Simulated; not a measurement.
# KMgH3 (Pm-3m): band gap by G0W0 on PBE, part 2 of 2

How far does one-shot GW move the PBE gap of KMgH3 (Pm-3m)?

PBE, then G0W0 on it, plane waves, PAW. Known limits of the many-body steps: finite bands, screening cutoff and k mesh; no spin-orbit coupling in G0W0.

So far. Step 2 (The PBE band structure): Over mesh and path the gap is 2.451 eV, from k = (0.000, 0.500, 0.000) to k = (0.500, 0.500, 0.500). The least direct gap found is 4.502 eV, at k = (0.500, 0.500, 0.500).

In doubt: masses and optical values from hybrid runs of this build are listed as unsure (in some of the runs), which bears on the screening that GW takes from such a start.

### Step 3. The quasiparticle correction

G0W0 replaces the xc potential by a self-energy built once from the orbitals of the start. Levels are corrected in the window of bands that the input names, at points of the mesh.

This step: G0W0 on PBE, plane waves, PAW.

input.yaml reads:

```yaml
crystal:
  lattice:
    - [4.025, 0.0, 0.0]
    - [0.0, 4.025, 0.0]
    - [0.0, 0.0, 4.025]
  atoms:
    - { symbol: K, position: [0.0, 0.0, 0.0] }
    - { symbol: Mg, position: [0.5, 0.5, 0.5] }
    - { symbol: H, position: [0.0, 0.5, 0.5] }
    - { symbol: H, position: [0.5, 0.0, 0.5] }
    - { symbol: H, position: [0.5, 0.5, 0.0] }
kpoints:
  mp_grid: { grid: [4, 4, 4] }
hamiltonian:
  xc: pbe
scf:
  occupations: { method: fixed }
gw:
  n_empty_bands: 418
  ecut_chi: 200.0
  qp_bands: [v2, c2]
  qp_kpoints: band_edges
  screening: { model: contour_deformation }
```

Command:

```bash
dft run input.yaml --threads 3 --pin off --max-ram 64512MiB --backend cuda --events-out ev --progress --plain --runs-dir out --devices 1 --max-vram 24GiB  # rebuilt from the run's record
```

Numbers of over 12 decimals in the logs are rounded to 6 here.

The log of the run:

```text
GPUs: using 1 of 1 available (devices: 1).
[...]
GPU FFT provider: cuFFT
GPU libraries: cuBLAS 13.8.2, cuFFT 12.4.0, cuSOLVER 12.3.4
Crystal: 5 atoms, lattice volume = 65.208 Å³
Basis set: ecut = 420 eV, 1309 PW (Γ)
Bands: 16, of which v1, the nominal top of the filled ones, is band 11 counted from 1 (10 counted from 0)
Symmetry: 48 space group operations
[...]
k-points: 10 of 64
[...]
GPU buffer pool allocated for 19683 grid points (all kernels)
[...]
SCF iter   1: F=—  HF=-3510.504026 eV  |F-HF|=—  |Δ(HF+E_count)|=         —  Δρ=4.27e-4  dr2=5.60e-5  ethr=1.77e-3  ⟨swp⟩=4.0  Hψ=743  notcnv=0  defer=22
[...]
SCF iter   6: F=-3510.503301 eV  HF=-3510.503301 eV  |F-HF|=2.27e-12  |Δ(HF+E_count)|=  9.95e-10  Δρ=3.17e-7  dr2=3.62e-11  ethr=1.11e-11  ⟨swp⟩=5.8  Hψ=876  notcnv=0
SCF 1 converged in 6 iterations: F = -3510.503301 eV  dr2 = 3.62e-11
[...]
NSCF: frozen V_eff on 10 k-points, pencils in batches of 32, up to order 64
the band table was solved once the SCF had ended and its energy, with any forces and stress, was formed, with the checks that follow a solve (837 applications of the Hamiltonian). They found nothing against the state; the energy, forces and stress were not computed again (output.eigenvalues in the input reference)
[...]
NSCF: frozen V_eff on 10 k-points
G₀W₀ screening: q 1/10
[... further progress lines ...]
SCF converged after 6 iterations
Free energy (F): -3510.503301 eV
[...]
Internal energy: -3510.503301 eV  (E = F + TS)
E sigma→0 (E₀):  -3510.503301 eV
Fermi energy:    3.038715 eV
[...]
--- Band table (eV; the first three rows and the last of 10) ---
  k-point 0: bands = [... 7 lower, -9.3418, -2.3816, 2.5985, 2.5985, 8.9036, 8.9036, 8.9036, 11.2060, ... 1 higher]
  k-point 1: bands = [... 7 lower, -9.3317, -1.8138, 1.7102, 2.8024, 8.6970, 8.6970, 9.3392, 9.9632, ... 1 higher]
  k-point 2: bands = [... 7 lower, -9.3216, -0.7404, 0.3304, 3.0387, 8.4795, 8.4795, 9.0071, 10.6329, ... 1 higher]
  k-point 9: bands = [... 7 lower, -9.4759, 0.9876, 0.9876, 0.9876, 5.4894, 8.7928, 8.7928, 8.7928, ... 1 higher]
--- G₀W₀: contour deformation, 7 samples at zero and on the imaginary axis and 1 off it, 64 q-points, 418 empty bands' worth ---
  eigenvalues of the whole cell's RPA ε∞ on this k-mesh (on a slab, of 1 + 4πα/V) = 3.2705, 3.2705, 3.2705; static W/v taken at q = 0 is 0.305765
  bands read: the sum over 429 bands ends inside a degenerate multiplet in 3 slots, whose members it reads at an even weight; the widest, k=9: bands 428 to 430 (counted from 1) at 2/3 each
  gw.qp_kpoints: band_edges: 7 of 10 stored k-points solved, in 1 pass; an edge of the gap read off the rows below is read off those points alone
    valence top: of the k-points left out ik 4 came nearest to being solved in a further pass, in band 11 (counted from 1, as in the quasiparticle table): it holds the edge there only if its correction is more favourable than any solved in that band by at least 0.845 eV; those differ by 0.069 eV
    conduction bottom: of the k-points left out ik 7 came nearest to being solved in a further pass, in band 12 (counted from 1, as in the quasiparticle table): it holds the edge there only if its correction is more favourable than any solved in that band by at least 1.811 eV; those differ by 0.304 eV
    ik  band        ε_KS         Σx   Σc(E_QP)       V_xc       Z   E_QP_lin       E_QP  E_QP is
     0    10      2.5985   -14.3703     1.9438   -10.9161  0.7681     1.0515     1.0881  root
     0    11      2.5985   -14.3703     1.9438   -10.9161  0.7681     1.0515     1.0881  root
     0    12      8.9036    -4.7368    -3.9080    -9.3044  0.8015     9.5697     9.5632  root
     0    13      8.9036    -4.7368    -3.9080    -9.3044  0.8015     9.5697     9.5632  root
     1    10      1.7102   -14.6002     2.2225   -10.8506  0.7603     0.1394     0.1830  root
     1    11      2.8024   -14.4818     1.8857   -11.0865  0.7694     1.2578     1.2927  root
     1    12      8.6970    -4.7009    -3.9604    -9.4499  0.8043     9.4945     9.4856  root
     1    13      8.6970    -4.7009    -3.9604    -9.4499  0.8043     9.4945     9.4856  root
     2    10      0.3304   -14.5478     2.7246   -10.2830  0.7414    -1.2705    -1.2099  root
     2    11      3.0387   -14.6877     1.8495   -11.3200  0.7700     1.4867     1.5206  root
     2    12      8.4795    -4.6414    -3.9776    -9.5001  0.8074     9.3714     9.3606  root
     2    13      8.4795    -4.6414    -3.9776    -9.5001  0.8074     9.3714     9.3606  root
     5    10      1.1421   -15.3767     2.5364   -11.2612  0.7523    -0.4890    -0.4371  root
     5    11      1.1421   -15.3767     2.5364   -11.2612  0.7523    -0.4890    -0.4371  root
     5    12      6.7453    -3.9094    -3.6391    -8.1252  0.8232     7.3258     7.3221  root
     5    13      9.2956    -5.9338    -4.1158   -10.7476  0.7813    10.0024     9.9936  root
     6    10      1.7631   -14.7623     2.2447   -10.9765  0.7600     0.1783     0.2220  root
     6    11      1.7631   -14.7623     2.2447   -10.9765  0.7600     0.1783     0.2220  root
     6    12      6.8795    -4.7806    -3.6331    -9.0477  0.8156     7.5180     7.5134  root
     6    13      9.4083    -4.2408    -4.1385    -9.2647  0.8054    10.3059    10.2936  root
     8    10      1.0660   -15.1070     2.5475   -10.9879  0.7509    -0.5583    -0.5056  root
     8    11      1.0660   -15.1070     2.5475   -10.9879  0.7509    -0.5583    -0.5056  root
     8    12      6.8944    -5.7848    -3.6182   -10.0271  0.8051     7.5230     7.5185  root
     8    13      7.5867    -4.1099    -3.7533    -8.4515  0.8175     8.1792     8.1750  root
     9    10      0.9876   -14.8320     2.5586   -10.7100  0.7495    -0.6292    -0.5758  root
     9    11      0.9876   -14.8320     2.5586   -10.7100  0.7495    -0.6292    -0.5758  root
     9    12      5.4894    -5.6909    -3.4069    -9.7107  0.8142     6.1061     6.1024  root
     9    13      8.7928    -4.2929    -3.8876    -8.7331  0.8067     9.3498     9.3454  root
```

The job ended after 7.5 s (1 × NVIDIA H100 80GB HBM3 (shared by 3 runs) with 3 threads of AMD EPYC 7R13 (Zen 3), shared host; peak memory 1.4 GiB; 12 s of CPU time).

Numbers from this step:

```yaml
bands_summed: 429
rpa_eps_infinity_on_this_mesh_eigenvalues: 3.270, 3.270, 3.270
plane_waves_in_the_screening_matrix: 437
q_points_in_the_mesh: 64
g0w0_gap_over_the_corrected_points: 4.582 eV
k_of_the_valence_top: 0, 0, -0.5
k_of_the_conduction_bottom: -0.5, -0.5, -0.5
starting_gap_on_the_mesh: 2.451 eV
z_at_the_valence_top: 0.7700
z_at_the_conduction_bottom: 0.8142
least_direct_g0w0_gap_over_the_corrected_points: 6.678 eV
```

Over 7 of 10 irreducible mesh points the G0W0 gap is 4.582 eV, from k = (0.000, 0.000, -0.500) to k = (-0.500, -0.500, -0.500). The PBE gap of this run on the mesh is 2.451 eV. The two states that bound the G0W0 gap lie that far apart at the start, so the correction of the gap is 4.582 − 2.451 = +2.131 eV. The start of this run differs from the step before in mesh (6×6×6 and 4×4×4).

Labels follow the order of the start: v1 is the top filled band, c1 the lowest empty one; levels that stay degenerate share a row, the window can cut a multiplet, doubted levels are not marked in this list, bands outside the window were not corrected, and the list may be a part of the corrected levels. Levels before and after the correction, in eV, zero at the valence-band top of each column:

```tsv
	conduction bottom	valence top
Kohn-Sham	2.45	0.00
G0W0	4.58	0.00
```

```tsv
	level	occupation	energy (eV)
Kohn-Sham	(0 0 -0.5) v2	2	-2.708
Kohn-Sham	(0 0 -0.5) v1	2	0.000
Kohn-Sham	(0 0 -0.5) c1-c2	0	5.441
Kohn-Sham	(-0.5 -0.5 -0.5) v2-v1	2	-2.051
Kohn-Sham	(-0.5 -0.5 -0.5) c1	0	2.451
Kohn-Sham	(-0.5 -0.5 -0.5) c2	0	5.754
G0W0	(0 0 -0.5) v2	2	-2.730
G0W0	(0 0 -0.5) v1	2	0.000
G0W0	(0 0 -0.5) c1-c2	0	7.840
G0W0	(-0.5 -0.5 -0.5) v2-v1	2	-2.096
G0W0	(-0.5 -0.5 -0.5) c1	0	4.582
G0W0	(-0.5 -0.5 -0.5) c2	0	7.825
```

The parts of the quasiparticle energy for the two states that bound the G0W0 gap, in eV on the run's own scale (QP = start + Σx + Σc − Vxc, with Σc at the quasiparticle energy):

```tsv
edge	k	band	start	Σx	Σc	Vxc	Z	QP
valence top	(0.000, 0.000, -0.500)	11	3.039	−14.688	1.849	−11.320	0.770	1.521
conduction bottom	(-0.500, -0.500, -0.500)	12	5.489	−5.691	−3.407	−9.711	0.814	6.102
```

### Step 4. Side by side

Each gap is the least one over the points named; times are wall times on shared hosts, not benchmarks. A G0W0 time includes the run's own self-consistent start. Rows marked * are further runs, not shown as steps, whose inputs differ from the G0W0 step on the same start in the columns given; solver thresholds can differ too. Symmetry makes (0.000, 0.500, 0.000) and (0.000, 0.000, -0.500) one point. Symmetry makes (0.500, 0.500, 0.500) and (-0.500, -0.500, -0.500) one point.

```tsv
level	mesh	files, cutoff	bands summed, screening	points	gap (eV)	valence top	conduction bottom	least direct gap (eV)	time
PBE	6×6×6	soft_2 PAW, 420 eV	-	mesh and path	2.451	(0.000, 0.500, 0.000)	(0.500, 0.500, 0.500)	4.502	2.2 s
G0W0@PBE*	4×4×4	soft_2 PAW, 420 eV	79, 60 eV	7 of 10 irreducible mesh points	4.334	(0.000, 0.000, -0.500)	(-0.500, -0.500, -0.500)	6.562	3.2 s
G0W0@PBE*	4×4×4	soft_2 PAW, 420 eV	205, 120 eV	7 of 10 irreducible mesh points	4.489	(0.000, 0.000, -0.500)	(-0.500, -0.500, -0.500)	6.626	5.2 s
G0W0@PBE	4×4×4	soft_2 PAW, 420 eV	429, 200 eV	7 of 10 irreducible mesh points	4.582	(0.000, 0.000, -0.500)	(-0.500, -0.500, -0.500)	6.678	7.5 s
G0W0@PBE*	4×4×4	soft_2 PAW, 420 eV	429, 200 eV, plasmon pole	7 of 10 irreducible mesh points	4.586	(0.000, 0.000, -0.500)	(-0.500, -0.500, -0.500)	6.770	8.6 s
```

### Step 5. Results

| Property | Result |
| --- | --- |
| PBE gap over mesh and path | 2.451 eV, from k = (0.000, 0.500, 0.000) to k = (0.500, 0.500, 0.500) |
| G0W0@PBE gap over 7 of 10 irreducible mesh points | 4.582 eV, from k = (0.000, 0.000, -0.500) to k = (-0.500, -0.500, -0.500) |
| GW settings | 4×4×4 mesh, 418 empty bands, screening to 200 eV |
| known limits | finite bands, screening cutoff and k mesh; no spin-orbit coupling in G0W0 |

Over 7 of 10 irreducible mesh points the G0W0 gap is 4.582 eV, from k = (0.000, 0.000, -0.500) to k = (-0.500, -0.500, -0.500). The PBE gap of this run on the mesh is 2.451 eV. The two states that bound the G0W0 gap lie that far apart at the start, so the correction of the gap is 4.582 − 2.451 = +2.131 eV. The valence state moves by 1.521 − 3.039 = −1.518 eV and the conduction state by 6.102 − 5.489 = +0.613 eV, on the run's own scale; with 79 bands the edge states move by −1.098 and +0.785 eV, so the split between the edges depends on the bands and cutoff. Both edges that PBE shows over mesh and path lie at k points where levels were corrected. Levels at other points were not corrected, so a lower G0W0 gap elsewhere in the zone is not ruled out. From 79 bands and 60 eV to 429 bands and 200 eV the gap moves by 4.582 − 4.334 = +0.248 eV (rung by rung 4.334, 4.489, 4.582 eV); bands and screening cutoff rise together, so their parts are not told apart. A line in one over the bands through the two highest rungs gives 4.582 + (4.582 − 4.489) × 205 / (429 − 205) = 4.667 eV, and through the pair below 4.489 + (4.489 − 4.334) × 79 / (205 − 79) = 4.586 eV. The two differ by 0.081 eV, not under the 0.030 eV asked, so the law does not hold well over these rungs and the limit is not known. With the plasmon pole model in place of the contour deformation model and all else as in the G0W0@PBE row with 429 bands, the gap differs by 4.586 − 4.582 = +0.004 eV. G0W0 on other starts in this series, not shown as steps and not all at these settings: 5.019 eV on r2SCAN (4×4×4, soft_2 PAW, 429 bands, 200 eV) and 5.206 eV on HSE06 (4×4×4, soft_2 PAW, 429 bands, 200 eV). The G0W0 runs are scalar-relativistic. This is the ideal cubic cell; tilts or off-centring, which many perovskites show locally, are not in it. No pair of G0W0 runs that differ in the mesh alone is shown (4×4×4 is a supercell whose nearest images lie 16 Å apart), so the error from the mesh is not known here. G0W0@PBE runs of this series with other atomic data on the same mesh, not shown as steps, give 4.603 eV (hard PAW, 800 eV, 631 bands, screening to 260 eV); where bands and cutoffs differ too, the part of the files is not isolated.

[Paths, hosts, dates, memory and timing lines, banners, echoed tables and standing remarks are left out of the program output.]

[Logs are printed without paths, hosts, clocks, repeated set-up lines and the standing remarks that a program may print on its own settings, such as how far it seeks lower states.]

[Runs of the session that timed out or met a known fault of the program may be left out.]

[Cells called generated may have been cut or substituted from an entry of the Crystallography Open Database or the Materials Project.]

[Hosts, paths, dates, database ids (printed as entryN), source tags and the programs' standing remarks are cut or masked in the printed files.]

[Where an RPA ε∞ is given, it is that of the G0W0 mesh and is not shown converged in it. Names of k-points follow the symmetry that the program found, which can be lower than the space group named. Band edges on a path are those of the sampled points; other points can move an edge, and change direct to indirect where valleys lie close.]

[Hybrid gaps are those of their k-mesh and are not shown converged in it.]
